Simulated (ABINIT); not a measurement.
## TlBr (Pm-3m): least direct gap against volume

The cell of TlBr (Pm-3m) is scaled evenly and the response computed anew at each volume, on one mesh.

Cell: a, b, c = 3.980, 3.980, 3.980 Å (primitive vectors), 2 atoms.

Method: ABINIT 10.8.3, PBE, independent particles, k-mesh 8×8×8, Lorentzian half width 0.04 eV.

Launch of the response step: `optic optic.abi`. The series took 4.8 min in all, its band step included, on 4 threads of Intel(R) Xeon(R) Processor @ 2.70GHz (shared host).

| V/V₀ | V (Å³, primitive cell) | least direct gap (eV) |
| --- | --- | --- |
| 0.94 | 59.26 | 1.688 |
| 0.97 | 61.15 | ? |
| 1.00 | 63.04 | 1.864 |
| 1.03 | 64.94 | 1.940 |
| 1.06 | 66.83 | 2.010 |

For small changes the quantity should be close to linear in ln V.

Working, on the rows shown:

| x = ln(V/V₀) | y = least direct gap |
| --- | --- |
| -0.0618754 | 1.688 |
| 0 | 1.864 |
| 0.0295588 | 1.94 |
| 0.0582689 | 2.01 |

Means: x̄ = 0.0064881, ȳ = 1.8755. Σ(x − x̄)(y − ȳ) = 0.02135, Σ(x − x̄)² = 0.007929. Slope = 0.02135 / 0.007929 = 2.692; intercept = ȳ − slope · x̄ = 1.858. The line misses the rows shown by at most 0.006 eV.

**Question.** What does the fit predict for the withheld row, and how well does it do?

**Answer.** At x = -0.030459 the line gives y = 1.776 eV. The run gave 1.780 eV, so the interpolation is off by 0.004 eV, 1.2 % of the range in the table.

Between the rows on either side of x = 0 the slope is (1.94 − 1.78) / (0.029559 − (-0.030459)) = 2.666. That is a volume deformation potential of 2.7 eV: the least direct gap on this mesh narrows by 27 meV for each per cent of compression. Spin-orbit coupling is left out.
